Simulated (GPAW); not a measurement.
# Bootstrap long-range kernel in wurtzite silver iodide: the rise of the in-plane dielectric function over the RPA

## Problem

The refractive index of a transparent crystal is often computed in the random-phase approximation (RPA), which leaves out the attraction between the excited electron and its hole. In wurtzite AgI this attraction matters: sharp exciton lines are seen at its absorption edge. A cheap remedy adds an exchange-correlation kernel $-\alpha/q^2$ to the response, with $\alpha$ fixed by the "bootstrap" condition. Anyone who needs the index below the edge will ask how much this changes.

The field lies in the $xy$ plane, perpendicular to the hexagonal axis. Only the electrons respond. "Static" therefore means the limit of zero frequency with the ions clamped, not the low-frequency constant of a capacitor, to which the polar lattice adds.

| quantity | symbol | value | unit | origin |
| --- | --- | --- | --- | --- |
| origin of the cell | $\text{cell}$ | measured (diffraction) | – | structure |
| k-point mesh of the calculation | $\mathbf{k}$ | 12×12×6 | – | setting of the run |
| cutoff for local fields | $E_{LF}$ | 60 | eV | setting of the run |
| Lorentzian broadening of the spectrum | $\eta$ | 0.1 | eV | setting of the run |
| least direct gap on the mesh, scissors shift included | $E_g^{dir}$ | 2.090 | eV | computed [1] |
| scissors shift in both calculations | $\Delta$ | 1 | eV | chosen condition |
| static RPA dielectric constant with local fields | $\varepsilon_{RPA}(0)$ | 4.501 | – | computed [2] |
| photon energy below the edge | $E_b$ | 1.463 | eV | chosen condition |
| RPA ε₁ there | $\varepsilon_{RPA}(E_b)$ | 4.858 | – | computed [2] |
| static constant without local fields (independent particles) | $\varepsilon_{IP}(0)$ | 5.020 | – | computed [2] |

[1] Computed: GPAW 26.7.0, DFT, LDA, plane-wave PAW (GPAW data sets), scalar-relativistic, bands on a dense mesh at fixed density.

[2] Computed: GPAW 26.7.0, DFT, LDA, plane-wave PAW (GPAW data sets), scalar-relativistic, linear-response TDDFT, optical limit.

The dielectric constants are computed, not measured. The starting structure of one or more of the runs came from the Crystallography Open Database. The energy $E_b$ is 70 % of the least direct gap of the calculation.

1. Find the static constant with the kernel, first with the independent-particle constant replaced by the RPA one, then with both kept. How large is the rise over the RPA?
2. Find $\alpha$, and with it the dielectric function and the refractive index at $E_b$.
3. Can this kernel produce a bound exciton?
4. How good is the closed form beside a solution of the full matrix equation?

## Solution

### The kernel acting on the macroscopic response

Let $\bar\chi$ be the response without the long-range Coulomb term, and $\bar v$ the Coulomb interaction without that term. Then

$$\bar\chi=\chi_0+\chi_0(\bar v+f_{xc})\bar\chi,\qquad \varepsilon=1-\frac{4\pi}{q^2}\bar\chi_{00}.$$

The first approximation is to let $f_{xc}=-\alpha/q^2$ act on the head (the 00 element) alone. For the head it then holds exactly that $1/\bar\chi=1/\bar\chi_{RPA}-f_{xc}$, or

$$\varepsilon-1=\frac{\varepsilon_{RPA}-1}{1-\dfrac{\alpha}{4\pi}(\varepsilon_{RPA}-1)}.$$

The second approximation is the bootstrap condition, $f_{xc}=\varepsilon^{-1}(0)/\chi_0(0)$. It sets one static $\alpha$ for all frequencies:

$$\frac{\alpha}{4\pi}=\frac{1}{\varepsilon(0)\,x_0},\qquad x_0=\varepsilon_{IP}(0)-1.$$

With $x=\varepsilon_{RPA}(0)-1$, the two relations combine to

$$x_0\varepsilon^2-(x+x_0+xx_0)\,\varepsilon+x=0.$$

The larger root is the physical one; the smaller lies below one.

### Static constant

The two susceptibilities are

$$x=4.501-1=3.501,\qquad x_0=5.020-1=4.020.$$

If $x_0$ is replaced by $x$, the quadratic becomes $(\varepsilon-1)^2=x\varepsilon$, and

$$\varepsilon^{(1)}(0)=1+\frac{3.501}{2}+\sqrt{\frac{3.501^2}{4}+3.501}=5.313.$$

With both constants kept, the linear coefficient is

$$b=3.501+4.020+3.501\times4.020=21.60,$$

and the root, with $b$ rounded as shown (an unrounded $b$ lowers the last digit by one), is

$$\varepsilon(0)=\frac{21.60+\sqrt{21.60^2-4\times3.501\times4.020}}{2\times4.020}=5.206.$$

The rise over the RPA is

$$\delta\varepsilon=5.206-4.501=0.705.$$

Dividing the quadratic by $x_0\varepsilon$ shows what controls this number:

$$\delta\varepsilon=\frac{x}{x_0}\left(1-\frac1\varepsilon\right).$$

In round figures this is $0.87\times0.81\approx0.70$, which checks the root. The rise stays below $x/x_0$, and so below one unit when local fields lower the constant, as they do here. An error of 10 % common to $x$ and $x_0$ moves the rise by only about 0.01, though it moves $\varepsilon(0)$ itself by about 0.4.

### Below the absorption edge

The strength of the kernel, a pure number in units where the Coulomb interaction is $4\pi/q^2$, is

$$\alpha=\frac{4\pi}{5.206\times4.020}=0.600.$$

At $E_b=1.463$ eV,

$$\varepsilon(E_b)=1+\frac{4.858-1}{1-0.600\times(4.858-1)/(4\pi)}=1+\frac{3.858}{0.8158}=5.729.$$

The rise here is $5.729-4.858=0.871$, more than at zero frequency, because the correction grows somewhat faster than the square of the RPA susceptibility. With absorption neglected, the index is

$$n(E_b)=\sqrt{5.729}=2.394.$$

### No bound exciton

A pole below the edge requires the denominator to vanish, which happens at

$$\varepsilon_c=1+\frac{4\pi}{0.600}=21.9.$$

The RPA value at $E_b$ is 4.858. It grows towards the edge, but at a three-dimensional band edge it stays finite, so a kernel this weak is not expected to bind anything. It shifts strength to lower energy and raises the index, but it does not give the exciton lines of AgI. Even a larger static $\alpha$ could not give a series of them.

### Comparison with the full matrix solution

| quantity | estimate | reference | unit | estimate less reference |
| --- | --- | --- | --- | --- |
| static constant, against the full matrix solution with the kernel on all reciprocal-lattice vectors | 5.206 | 5.224 (a) | – | −0.018 (−0.3 %) |
| static constant with ε₀ ≈ ε_RPA, same reference | 5.313 | 5.224 (a) | – | +0.089 (+1.7 %) |
| rise over the RPA | 0.705 | 0.723 (a) | – | −0.018 (−2.5 %) |
| ε₁ below the edge | 5.729 | 5.750 (a) | – | −0.021 (−0.4 %) |

(a) Full calculation, as in [2].

The reference is a calculation with the same kind of kernel on all reciprocal-lattice vectors. It tests the restriction to the head, not whether the kernel is right for AgI. Since most of $\varepsilon(0)$ is already in the RPA input, the fair measure is the rise, which the closed form underestimates by 2.5 %.

The likely cause of the miss is the neglected elements. On finite reciprocal-lattice vectors the kernel opposes the Coulomb interaction and weakens the local fields, which in the RPA lower the constant by $5.020-4.501=0.519$. Weaker local fields mean a larger constant, so the full solution should lie above the closed form, as it does. This argument gives the direction of the miss, not its size.

Putting the RPA constant into the kernel's denominator costs more: it makes $\alpha$ too large and turns the small underestimate into an overestimate of 0.089.

### Use in an optical coating

In a film with its hexagonal axis along the normal, light at normal incidence sees just this in-plane index. At $E_b$, in the near infrared, the kernel raises $n$ by about 0.2 over the RPA. A quarter-wave layer, whose thickness goes as $1/n$, would come out some 8 % thinner.

The closed form itself adds an error of only about 0.2 % in $n$. The larger doubt lies in the LDA bands, the chosen scissors shift and the kernel itself, and no measured index is set beside the result here to test them. A crystal with a gap of 2.090 eV would absorb green light and look orange or red, whereas AgI is pale yellow; the computed gap is therefore still too small, which tends to make the computed index too high. In the RPA this fault can be partly cancelled by the missing electron-hole attraction, whose absence makes the index too low. The kernel takes that cancellation away, so the index with the kernel may be further from that of the real crystal than the RPA index is. An error of 10 % in the susceptibility would move the index by about 0.1, or 4 %, but the 10 % is only an example. Nothing in this calculation limits the error to that size, and the kernel alone moves the index by about twice as much.

The calculation thus shows how far the kernel shifts the index, not which index a coating should be designed with. If 2.394 is too high, a quarter-wave layer based on it comes out too thin. Even a first layer thickness should therefore rest on a measured index, and all the more so a narrow-band filter or a waveguide resonance, which needs the index to better than a percent.

Wall times in the study that this comes from, which may hold more runs than are used here (GPAW, LDA, AgI, 4 atoms, cutoff 450 eV), all on 1 thread of Arm Neoverse V1, shared host:

| run | k-mesh | local-field cutoff | runs | wall time |
| --- | --- | --- | --- | --- |
| SCF | 6×6×3 | – | 1 | 26 s |
| states at fixed density | 12×12×6 | – | 1 | 15 min |
| dielectric function | 12×12×6 | 60 eV | 2 | 2.5 min each |

Each time is that of one step. Some steps read the files of earlier runs, which need not all be listed here.
